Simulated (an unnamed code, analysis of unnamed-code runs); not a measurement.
# Reproducing a measured zero-phonon line: NV- centre in diamond

Aim: the zero-phonon line of the NV- centre in diamond, to be set beside the measurement. Set-up: r2SCAN, 64-site cell, r2SCAN lattice, 500 eV, k: the zone centre alone. The model is a cell of 64 host atoms with 1 site emptied and N put on another atom's site. The excitation energy is a difference of total energies with one electron moved up within one spin channel. A meta-GGA costs about twice a GGA and mends lattice constants and part of the gap.

Measured beforehand: Zero-phonon line: 1.945 eV, by low-temperature optical absorption and emission (“NV- - N+ pair centre in 1b diamond”, 2018, arxiv:1807.08889). The runs below try to reproduce this.

Program: the unnamed code. Level of theory: plane-wave PAW DFT, r2SCAN; relaxation of all atoms of a defect supercell. Results are calculated unless marked as measured.

### 1. The structure

The cell holds 63 atoms: 62 C and 1 N. Cell: a = 7.121 Å, b = 7.121 Å, c = 7.121 Å, α = 90.0°, β = 90.0°, γ = 90.0°. It derives from C (space group Fd-3m). Nearest the centre at fractional (0.375, 0.375, 0.375): C26 at 1.54 Å, C48 at 1.54 Å, C41 at 1.54 Å, N4 at 1.54 Å, C52 at 2.52 Å, C45 at 2.52 Å, C30 at 2.52 Å, C14 at 2.52 Å. The cell carries charge −1.

The host's primitive cell comes from a first run (plane-wave PAW DFT, r2SCAN; relaxation of the host's cell and atoms): vectors of 2.517, 2.517 and 2.517 Å. That is 5.64 Å³ an atom, 0.5 % under the diffraction cell's volume. The supercell is built on it.

### 2. Relaxation, charge −1

Every later number rests on the structure around the defect, so the atoms are relaxed at the host's lattice first.

relax/input.yaml

```yaml
relax:
  f_tol: 0.02
  max_steps: 80
  random_displacement: { amplitude: 0.02, seed: 770 }
crystal:
  lattice:
    - [7.12053982, 0.0, 0.0]
    - [0.0, 7.12053982, 0.0]
    - [0.0, 0.0, 7.12053982]
  atoms:
    - { symbol: C, position: [0.0, 0.0, 0.25] }
    - { symbol: C, position: [0.0, 0.25, 0.0] }
    - { symbol: C, position: [0.25, 0.0, 0.0] }
    - { symbol: "N", position: [0.25, 0.25, 0.25] }
    - { symbol: C, position: [0.125, 0.125, 0.375] }
    - { symbol: C, position: [0.125, 0.375, 0.125] }
    - { symbol: C, position: [0.375, 0.125, 0.125] }
    - { symbol: C, position: [0.0, 0.0, 0.75] }
    - { symbol: C, position: [0.0, 0.25, 0.5] }
    - { symbol: C, position: [0.25, 0.0, 0.5] }
    - { symbol: C, position: [0.25, 0.25, 0.75] }
    - { symbol: C, position: [0.125, 0.125, 0.875] }
    - { symbol: C, position: [0.125, 0.375, 0.625] }
    - { symbol: C, position: [0.375, 0.125, 0.625] }
    - { symbol: C, position: [0.375, 0.375, 0.875] }
    - { symbol: C, position: [0.0, 0.5, 0.25] }
    - { symbol: C, position: [0.0, 0.75, 0.0] }
    - { symbol: C, position: [0.25, 0.5, 0.0] }
    - { symbol: C, position: [0.25, 0.75, 0.25] }
    - { symbol: C, position: [0.125, 0.625, 0.375] }
    - { symbol: C, position: [0.125, 0.875, 0.125] }
    - { symbol: C, position: [0.375, 0.625, 0.125] }
    - { symbol: C, position: [0.375, 0.875, 0.375] }
    - { symbol: C, position: [0.0, 0.5, 0.75] }
    - { symbol: C, position: [0.0, 0.75, 0.5] }
    - { symbol: C, position: [0.25, 0.5, 0.5] }
    - { symbol: C, position: [0.25, 0.75, 0.75] }
    - { symbol: C, position: [0.125, 0.625, 0.875] }
    - { symbol: C, position: [0.125, 0.875, 0.625] }
    - { symbol: C, position: [0.375, 0.625, 0.625] }
    - { symbol: C, position: [0.375, 0.875, 0.875] }
    - { symbol: C, position: [0.5, 0.0, 0.25] }
    - { symbol: C, position: [0.5, 0.25, 0.0] }
    - { symbol: C, position: [0.75, 0.0, 0.0] }
    - { symbol: C, position: [0.75, 0.25, 0.25] }
    - { symbol: C, position: [0.625, 0.125, 0.375] }
    - { symbol: C, position: [0.625, 0.375, 0.125] }
    - { symbol: C, position: [0.875, 0.125, 0.125] }
    - { symbol: C, position: [0.875, 0.375, 0.375] }
    - { symbol: C, position: [0.5, 0.0, 0.75] }
    - { symbol: C, position: [0.5, 0.25, 0.5] }
    - { symbol: C, position: [0.75, 0.0, 0.5] }
    - { symbol: C, position: [0.75, 0.25, 0.75] }
    - { symbol: C, position: [0.625, 0.125, 0.875] }
    - { symbol: C, position: [0.625, 0.375, 0.625] }
    - { symbol: C, position: [0.875, 0.125, 0.625] }
    - { symbol: C, position: [0.875, 0.375, 0.875] }
    - { symbol: C, position: [0.5, 0.5, 0.25] }
    - { symbol: C, position: [0.5, 0.75, 0.0] }
    - { symbol: C, position: [0.75, 0.5, 0.0] }
    - { symbol: C, position: [0.75, 0.75, 0.25] }
    - { symbol: C, position: [0.625, 0.625, 0.375] }
    - { symbol: C, position: [0.625, 0.875, 0.125] }
    - { symbol: C, position: [0.875, 0.625, 0.125] }
    - { symbol: C, position: [0.875, 0.875, 0.375] }
    - { symbol: C, position: [0.5, 0.5, 0.75] }
    - { symbol: C, position: [0.5, 0.75, 0.5] }
    - { symbol: C, position: [0.75, 0.5, 0.5] }
    - { symbol: C, position: [0.75, 0.75, 0.75] }
    - { symbol: C, position: [0.625, 0.625, 0.875] }
    - { symbol: C, position: [0.625, 0.875, 0.625] }
    - { symbol: C, position: [0.875, 0.625, 0.625] }
    - { symbol: C, position: [0.875, 0.875, 0.875] }
total_charge: -1
basis:
  ecutwfc: 500
  xc_grid: 2
hamiltonian:
  xc: r2scan
kpoints:
  mp_grid: { grid: [1, 1, 1] }
magnetization:
  spin_polarized: true
  initial_magnetization: 2
  spin_locking: { lock_magnetization: hard }
scf:
  occupations: { method: fermi_dirac, width: 0.01 }
  max_iter: 120
output:
  forces: true
checkpoint:
  write: "../relax.run"
  compress: false
  write_wavefunctions: true
  write_every: 100000
```

The run is started by

```console
$ dft run input.yaml --threads 2 --pin off --max-ram 3768MiB --backend cpu --events-out ev --progress --plain --runs-dir out
```

Numbers of over 12 decimals in the logs are rounded to 6 here.

The program printed:

```text
[... repeated set-up lines and file paths are left out, and long positions are rounded to six places ...]
Warning: This run holds its total moment fixed (magnetization.spin_locking.lock_magnetization: hard) and mixes its density by anderson or broyden (scf.mixing.algorithm, typed or taken by auto). [...]
Engine: dft, aarch64-unknown-linux-gnu
Pseudopotentials: kind: paw
Pseudopotential: C, paw, valence charge 4, recommended cutoff 500 eV (meta_gga), C.paw
Pseudopotential: N, paw, valence charge 5, recommended cutoff 500 eV (meta_gga), N.paw
Functional definition: r2SCAN
  parameter k0 = 0.174
  parameter k1 = 0.065
  parameter a1 = 4.9479
  exchange = r2scan_x(k0 = k0, k1 = k1, a1 = a1)
  correlation = r2scan_c
Crystal: 63 atoms, lattice volume = 361.026 Å³
Basis set: ecut = 500 eV, 9093 PW (Γ), exchange–correlation on 108×108×108 points (8 copies of the dense FFT grid, shifted against one another)
Bands: 191, of which v1, the nominal top of the filled ones, is band 127 counted from 1 (126 counted from 0)
Symmetry: 1 space group operations
k-points: 1
Non-local potential: C, projectors of the file, l = 0: 2, l = 1: 2, l = 2: 1
Non-local potential: N, projectors of the file, l = 0: 2, l = 1: 2, l = 2: 1
PAW form: soft (Blöchl's): semilocal exchange-correlation on the pseudo side does not see the compensation charge
PAW frozen core: C, regenerated for the run's functional (the file was generated under x = pbe(κ = 0.804, μ = 0.219515), c = pbe(β = 0.066725))
PAW frozen core: N, regenerated for the run's functional (the file was generated under x = pbe(κ = 0.804, μ = 0.219515), c = pbe(β = 0.066725))
PAW one-centre angular grid: C, 302 points (default); XC on 239 of its mesh's 2573 points in the sphere
PAW one-centre angular grid: N, 302 points (default); XC on 160 Gauss nodes
Initial density: superposition of atomic densities (chi_scale 0.1, normalization cell, long waves kept (reshape's long-wave potential 0.21 eV rms))
Starting moments: Σ|m| = 2 μB on 63 of 63 sites
Initial wavefunctions: pseudopotential atomic-orbital guess
Functional: x = r2scan, c = r2scan; τ floored in thin density (d = 2e-4 eV/Å³)
SCF iter   1: F=—  HF=-15958.377032 eV  |F-HF|=—  |Δ(HF+E_count)|=         —  Δρ=7.15e-2 (↑7.15e-2 ↓6.97e-2)  dr2=4.98e1  dr2_τ=3.91e0  dr2_m=6.07e-1  M=2.000 μB ∫|m|=2.003 μB  β_m=1.20  ethr=3.10e-3  ⟨swp⟩=7.0  Hψ=1524  notcnv=0  defer=90
preconditioner: auto → Resta (q_TF=auto, 2.573 Å⁻¹)  ε∞=3.9  [insulator: Δε(μ)=0.798 eV  Ē_g=18.206 eV  σ=0.010 eV  W_gap=1.00  n_scr=92 (ndim 8)  ℏωp=31.1 eV  f_vac=0.000  D(μ)=0.00/eV (n_scr^D=0)  ε∞_Penn≈3.9]
spin=Collinear: Resta preconditioning applied to the charge; magnetization (m = ρ↑ − ρ↓) channel mixes plain (no charge-response kernel on spin).
SCF iter   2: F=—  HF=-15956.745170 eV  |F-HF|=—  |Δ(HF+E_count)|=    1.63e0  Δρ=5.11e-2 (↑5.11e-2 ↓5.10e-2)  dr2=2.69e1  dr2_τ=1.40e-1  dr2_m=1.36e-2  M=2.000 μB ∫|m|=2.243 μB  β_m=1.20  ethr=3.10e-3  ⟨swp⟩=2.5  Hψ=668  notcnv=0  defer=112  κ⁻¹=1.0e0(r=1)
SCF iter   3: F=—  HF=-15954.229528 eV  |F-HF|=—  |Δ(HF+E_count)|=    2.52e0  Δρ=2.28e-2 (↑2.27e-2 ↓2.28e-2)  dr2=5.47e0  dr2_τ=3.10e-2  dr2_m=1.41e-2  M=2.000 μB ∫|m|=2.416 μB  β_m=1.20  ethr=3.10e-3  ⟨swp⟩=3.0  Hψ=612  notcnv=0  defer=112  κ⁻¹=2.1e-1(r=2)
SCF iter   4: F=—  HF=-15953.553803 eV  |F-HF|=—  |Δ(HF+E_count)|=   6.76e-1  Δρ=5.08e-3 (↑5.08e-3 ↓5.05e-3)  dr2=2.03e-1  dr2_τ=3.56e-3  dr2_m=3.79e-3  M=2.000 μB ∫|m|=2.417 μB  β_m=1.20  ethr=2.15e-3  ⟨swp⟩=3.0  Hψ=626  notcnv=0  defer=112  κ⁻¹=4.5e-3(r=3)
SCF iter   5: F=—  HF=-15953.684744 eV  |F-HF|=—  |Δ(HF+E_count)|=   1.31e-1  Δρ=2.75e-3 (↑2.75e-3 ↓2.73e-3)  dr2=4.62e-2  dr2_τ=1.05e-3  dr2_m=1.01e-3  M=2.000 μB ∫|m|=2.344 μB  β_m=1.20  ethr=7.98e-5  ⟨swp⟩=3.0  Hψ=508  notcnv=0  defer=112  κ⁻¹=1.1e-3(r=4)
SCF iter   6: F=—  HF=-15953.739181 eV  |F-HF|=—  |Δ(HF+E_count)|=   5.44e-2  Δρ=1.09e-3 (↑1.07e-3 ↓1.09e-3)  dr2=5.78e-3  dr2_τ=1.92e-4  dr2_m=1.66e-4  M=2.000 μB ∫|m|=2.338 μB  β_m=1.20  ethr=1.82e-5  ⟨swp⟩=3.0  Hψ=597  notcnv=0  defer=112  κ⁻¹=3.0e-4(r=5)
SCF iter   7: F=—  HF=-15953.744208 eV  |F-HF|=—  |Δ(HF+E_count)|=   5.03e-3  Δρ=5.71e-4 (↑5.71e-4 ↓5.70e-4)  dr2=1.88e-3  dr2_τ=4.73e-5  dr2_m=7.21e-6  M=2.000 μB ∫|m|=2.347 μB  β_m=1.20  ethr=2.28e-6  ⟨swp⟩=2.0  Hψ=546  notcnv=0  defer=112  κ⁻¹=4.2e-5(r=6)
SCF iter   8: F=—  HF=-15953.745143 eV  |F-HF|=—  |Δ(HF+E_count)|=   9.35e-4  Δρ=1.28e-4 (↑1.28e-4 ↓1.20e-4)  dr2=1.07e-4  dr2_τ=2.46e-6  dr2_m=4.58e-6  M=2.000 μB ∫|m|=2.353 μB  β_m=1.20  ethr=7.38e-7  ⟨swp⟩=2.0  Hψ=533  notcnv=0  defer=112  κ⁻¹=4.5e-6(r=7)
SCF iter   9: F=—  HF=-15953.745206 eV  |F-HF|=—  |Δ(HF+E_count)|=   6.34e-5  Δρ=4.71e-5 (↑4.71e-5 ↓4.60e-5)  dr2=1.67e-5  dr2_τ=2.62e-7  dr2_m=3.39e-7  M=2.000 μB ∫|m|=2.351 μB  β_m=1.20  ethr=4.22e-8  ⟨swp⟩=2.0  Hψ=523  notcnv=0  defer=112  κ⁻¹=1.1e-6(r=8)
SCF iter  10: F=-15953.745258 eV  HF=-15953.745244 eV  |F-HF|=1.39e-5  |Δ(HF+E_count)|=   3.78e-5  Δρ=2.41e-5 (↑2.23e-5 ↓2.41e-5)  dr2=4.00e-6  dr2_τ=4.83e-8  dr2_m=5.94e-8  M=2.000 μB ∫|m|=2.350 μB  ethr=3.94e-9  ⟨swp⟩=4.0  Hψ=946  notcnv=0
SCF 1 converged in 10 iterations: F = -15953.745258 eV  dr2 = 4.00e-6
  greatest PAW one-centre occupation: 0.802 electrons in one spin orbital (limit 2), on the N atom at site 3 (counted from 0), in its partial waves of l = 0
relax step   1: F+E_penalty+E_count = -15953.74525794 eV  Δ(F+E_penalty+E_count) = +0.000e0 eV  max|allowed force component| = 2.272e0 eV/Å  Δτ_max = 0.0000 Å  (10 SCF iters, dr2 threshold 1.00e-5 eV, accepted)
[... the SCF cycles and remarks between the steps are left out from here to the last step ...]
relax step   2: F+E_penalty+E_count = -15954.93072767 eV  Δ(F+E_penalty+E_count) = -1.185e0 eV  max|allowed force component| = 1.046e0 eV/Å  Δτ_max = 0.1384 Å  (7 SCF iters, dr2 threshold 1.00e-4 eV, accepted)
relax step   3: F+E_penalty+E_count = -15955.19977769 eV  Δ(F+E_penalty+E_count) = -2.691e-1 eV  max|allowed force component| = 9.990e-1 eV/Å  Δτ_max = 0.0650 Å  (7 SCF iters, dr2 threshold 6.84e-5 eV, accepted)
relax step   4: F+E_penalty+E_count = -15955.25973558 eV  Δ(F+E_penalty+E_count) = -5.996e-2 eV  max|allowed force component| = 5.379e-2 eV/Å  Δτ_max = 0.0247 Å  (5 SCF iters, dr2 threshold 1.00e-4 eV, accepted)
relax step   5: F+E_penalty+E_count = -15955.25973778 eV  Δ(F+E_penalty+E_count) = -2.201e-6 eV  max|allowed force component| = 5.496e-2 eV/Å  Δτ_max = 0.0000 Å  (5 SCF iters, accepted)
SCF iter   1: F=—  HF=-15955.260354 eV  |F-HF|=—  |Δ(HF+E_count)|=         —  Δρ=2.40e-4 (↑2.40e-4 ↓2.39e-4)  dr2=3.23e-4  dr2_τ=2.14e-4  dr2_m=2.24e-6  M=2.000 μB ∫|m|=2.442 μB  β_m=1.20  ethr=1.40e-6  ⟨swp⟩=5.0  Hψ=912  notcnv=0  defer=114
SCF iter   2: F=—  HF=-15955.260480 eV  |F-HF|=—  |Δ(HF+E_count)|=   1.26e-4  Δρ=1.69e-4 (↑1.69e-4 ↓1.69e-4)  dr2=1.48e-4  dr2_τ=1.58e-6  dr2_m=5.23e-8  M=2.000 μB ∫|m|=2.442 μB  β_m=1.20  ethr=1.27e-7  ⟨swp⟩=2.0  Hψ=602  notcnv=0  defer=114  κ⁻¹=1.0e0(r=1)
SCF iter   3: F=—  HF=-15955.260459 eV  |F-HF|=—  |Δ(HF+E_count)|=   2.10e-5  Δρ=8.47e-5 (↑8.46e-5 ↓8.47e-5)  dr2=3.39e-5  dr2_τ=3.50e-7  dr2_m=2.03e-8  M=2.000 μB ∫|m|=2.443 μB  β_m=1.20  ethr=5.81e-8  ⟨swp⟩=2.0  Hψ=518  notcnv=0  defer=114  κ⁻¹=1.5e-1(r=2)
SCF iter   4: F=—  HF=-15955.260437 eV  |F-HF|=—  |Δ(HF+E_count)|=   2.20e-5  Δρ=2.29e-5 (↑2.27e-5 ↓2.29e-5)  dr2=3.34e-6  dr2_τ=3.46e-8  dr2_m=8.49e-9  M=2.000 μB ∫|m|=2.443 μB  β_m=1.20  ethr=1.34e-8  ⟨swp⟩=2.0  Hψ=520  notcnv=0  defer=114  κ⁻¹=4.4e-3(r=3)
SCF iter   5: F=—  HF=-15955.260437 eV  |F-HF|=—  |Δ(HF+E_count)|=   3.22e-7  Δρ=6.01e-6 (↑5.99e-6 ↓6.01e-6)  dr2=2.65e-7  dr2_τ=3.47e-9  dr2_m=5.18e-9  M=2.000 μB ∫|m|=2.443 μB  β_m=1.20  ethr=1.31e-9  ⟨swp⟩=2.5  Hψ=523  notcnv=0  defer=114  κ⁻¹=3.8e-4(r=4)
SCF iter   6: F=-15955.260437 eV  HF=-15955.260437 eV  |F-HF|=1.60e-8  |Δ(HF+E_count)|=   7.93e-8  Δρ=3.33e-6 (↑3.32e-6 ↓3.33e-6)  dr2=8.31e-8  dr2_τ=1.22e-9  dr2_m=7.78e-10  M=2.000 μB ∫|m|=2.443 μB  ethr=3.94e-11  ⟨swp⟩=4.0  Hψ=930  notcnv=0
SCF 6 converged in 6 iterations: F = -15955.260437 eV  dr2 = 8.31e-8
relax step   6: F+E_penalty+E_count = -15955.26043749 eV  Δ(F+E_penalty+E_count) = -6.997e-4 eV  max|allowed force component| = 1.232e-2 eV/Å  Δτ_max = 0.0043 Å  (6 SCF iters, accepted)
NSCF: frozen V_eff on 1 k-points
the band table was solved once a step of the walk had ended and its energy, with any forces and stress, was formed, with the checks that follow a solve (2006 applications of the Hamiltonian). They found nothing against the state; [...]
iter 1 solved again at ethr=3.28e-11 eV; its pass at ethr=3.10e-3 eV (dr2=8.32e-8 eV) is discarded
SCF iter   1: F=—  HF=-15955.260437 eV  |F-HF|=—  |Δ(HF+E_count)|=         —  Δρ=3.33e-6 (↑3.32e-6 ↓3.33e-6)  dr2=8.32e-8  dr2_τ=1.22e-9  dr2_m=7.74e-10  M=2.000 μB ∫|m|=2.443 μB  β_m=1.20  ethr=3.28e-11  ⟨swp⟩=1.0  Hψ=1062  notcnv=0
SCF iter   2: F=-15955.260437 eV  HF=-15955.260437 eV  |F-HF|=1.24e-8  |Δ(HF+E_count)|=   1.40e-8  Δρ=2.47e-6 (↑2.46e-6 ↓2.47e-6)  dr2=4.47e-8  dr2_τ=6.59e-10  dr2_m=2.57e-11  M=2.000 μB ∫|m|=2.443 μB  ethr=3.28e-11  ⟨swp⟩=3.0  Hψ=749  notcnv=0
SCF 7 converged in 2 iterations: F = -15955.260437 eV  dr2 = 4.47e-8
NSCF: frozen V_eff on 1 k-points
the band table was solved once a step of the walk had ended and its energy, with any forces and stress, was formed, with the checks that follow a solve (1454 applications of the Hamiltonian). They found nothing against the state; [...]
SCF converged after 2 iterations
Stability not checked: this state was not tested for a lower state beside it, because the mixer in use, unlike msr1, does not test its closes by its own steps (another_mixer; see scf.mixing.algorithm and scf.lower_state_search)
Magnetization: 2.0000 μB (128.0000 up, 126.0000 down)
Absolute magnetization: 2.4431 μB (∫|ρ↑−ρ↓|, with the PAW one-centre terms)
Spin contamination: 0.0190 ħ² per cell (⟨S²⟩ above its minimum at these occupations)
Per-site moments (μB) at R_I (Å): [(0.00346402, 0.630978), (0.00346474, 0.630978), (0.00346454, 0.630984), [... 60 left out ...]
Free energy (F): -15955.260437 eV
Harris-Foulkes:  -15955.260437 eV  (|F-HF|=1.24e-8)
Internal energy: -15955.260437 eV  (E = F + TS)
E sigma→0 (E₀):  -15955.260437 eV
Fermi energy:    15.590480 (↑ 16.150212, ↓ 15.418776) eV
--- Per-component energies (eV) ---
  E_band       = 919.899887
  E_kinetic    = 5897.757933
  E_local      = -4162.448190  (includes V_loc(G=0)·N_el)
  E_nonlocal   = 1679.339822
  E_hartree    = 962.360463
  E_xc         = -3043.340114
  E_vxc        = -4208.254727  (∫ρ·V_xc dr)
  E_paw        = -6378.860381  (= ΣΔE_a)
  E_vpaw       = -434.100494  (= ΣTr[D̂ρ^β])
  E_aug_tail   = 0.000288  (compensation charges beyond the density's cutoff)
  E_vtau       = 222.884542  (kinetic-family band-sum trace: ∫τ·v_τ [+ j·A + Jᵃ·Aᵃ] dr)
  E_ewald      = -10908.504722
  E_core_change = -1.565536  (= ΣΔE_core)
  E_smearing   = -0.000000  (= −TS)
  E_closure    = 0.000000  (closes the sum)
  E_deformation_potential = -21.309523  (in the stress; not in F)
  Σ components = -15955.260437   (vs F -15955.260437, Δ=0.00e0)
--- Forces (eV/Å), atoms counted from 1 ---
  atom   1  C      0.00360963     0.00373458    -0.00161102
  atom   2  C      0.00113430    -0.00131012     0.00463472
  [... 1 atom left out ...]
  atom   4  N     -0.01229415    -0.00735373    -0.01101210
  atom   5  C      0.00561754     0.00100147     0.00289936
  atom   6  C      0.00556053     0.00078952     0.00573150
  atom   7  C      0.00300684     0.00350164     0.00679863
  [... 5 atoms left out ...]
  atom  13  C     -0.00008002    -0.00221664    -0.00194000
  [... 2 atoms left out ...]
  atom  16  C      0.00265919    -0.00281104     0.00025271
  [... 5 atoms left out ...]
  atom  22  C     -0.00451226     0.00240442     0.00156906
  [... 3 atoms left out ...]
  atom  26  C     -0.00172352    -0.00326588    -0.00305111
  [... 14 atoms left out ...]
  atom  41  C     -0.00432989     0.00097922    -0.00247329
  [... 6 atoms left out ...]
  atom  48  C     -0.00265772    -0.00029066     0.00200507
  [... 15 atoms left out ...]
  max |Σ_I F_I| component: 1.29e-3 eV/Å
--- Band table (eV) ---
  k-point 0 ↑: bands = ["-9.7991", "-8.1603", "-7.3860", "-7.3858", [... 183 left out ...] "24.3360", "24.4016", "24.4570", "24.4573"]
  k-point 0 ↓: bands = ["-9.7738", "-8.1453", "-7.3660", "-7.3658", [... 183 left out ...] "24.3791", "24.4644", "24.5270", "24.5273"]
--- Relaxed structure (6 steps of the walk, 6 accepted, 0 SCFs on fresh bases) ---
  F+E_penalty+E_count = -15955.26043749 eV   max|allowed force component| = 1.232e-2 eV/Å
  atoms:
    - { symbol: C, position: [-0.001393, -0.001509, 0.249466] }
    - { symbol: C, position: [-0.001382, 0.249766, -0.001813] }
    [... 1 atom left out ...]
    - { symbol: N, position: [0.237542, 0.237405, 0.237109] }
    - { symbol: C, position: [0.125270, 0.125162, 0.368665] }
    - { symbol: C, position: [0.125276, 0.368969, 0.124847] }
    - { symbol: C, position: [0.369082, 0.125148, 0.124838] }
    [... 5 atoms left out ...]
    - { symbol: C, position: [0.127767, 0.376648, 0.622760] }
    [... 2 atoms left out ...]
    - { symbol: C, position: [0.002375, 0.497643, 0.251173] }
    [... 5 atoms left out ...]
    - { symbol: C, position: [0.376775, 0.623036, 0.127327] }
    [... 3 atoms left out ...]
    - { symbol: C, position: [0.242876, 0.510416, 0.510119] }
    [... 14 atoms left out ...]
    - { symbol: C, position: [0.510546, 0.242737, 0.510121] }
    [... 6 atoms left out ...]
    - { symbol: C, position: [0.510541, 0.510405, 0.242428] }
    [... 15 atoms left out ...]
```

It took 4.4 min on 2 threads of Arm Neoverse N1, shared host; peak memory 0.89 GiB; 6.7 min of CPU time.

Step by step:

```tsv
step	energy less that of the first step (eV)	largest force component (eV/Å)
1	0.0000	2.2721
2	-1.1855	1.0461
3	-1.4545	0.9990
4	-1.5145	0.0538
5	-1.5145	0.0550
6	-1.5152	0.0123
```

The atoms that moved most (Å, from the sites as typed, ahead of the random displacement, the mean shift of all atoms taken out):

```tsv
atom	dx	dy	dz	length
N4	-0.090	-0.090	-0.090	0.156
C41	0.074	-0.052	0.074	0.117
C48	0.074	0.074	-0.052	0.117
C26	-0.052	0.074	0.074	0.117
C7	-0.043	0.001	0.001	0.043
C5	0.001	0.001	-0.043	0.043
C6	0.001	-0.043	0.001	0.043
C36	-0.014	0.018	0.011	0.026
```

Neighbours of the ideal centre at the end:

```tsv
atom	distance (Å)
C26	1.655
C41	1.657
C48	1.659
N4	1.698
C13	2.492
C14	2.493
C20	2.494
C36	2.495
C22	2.496
C37	2.497
C30	2.514
C45	2.514
C5	2.516
C52	2.516
C6	2.517
C7	2.518
```

This step gave:

```
free energy                           : -15955.2604 eV
total moment                          : 2 μB
integral of the absolute spin density : 2.443 μB
spin contamination                    : 0.01903
```

The relaxation ends 24 meV an atom lower than the displaced start, with a largest force component of 0.012 eV/Å.

(Continued in part 2 of 3.)

[Logs are printed without paths, hosts, clocks, repeated set-up lines and the standing remarks that a program may print on its own settings, such as how far it seeks lower states.]

[Hosts, paths, dates, database ids (printed as entryN), source tags and the programs' standing remarks are cut or masked in the printed files.]

[For some hosts the program warned that the k-mesh of the response run may be too coarse for force constants and the static dielectric constant; such warnings are not shown here.]
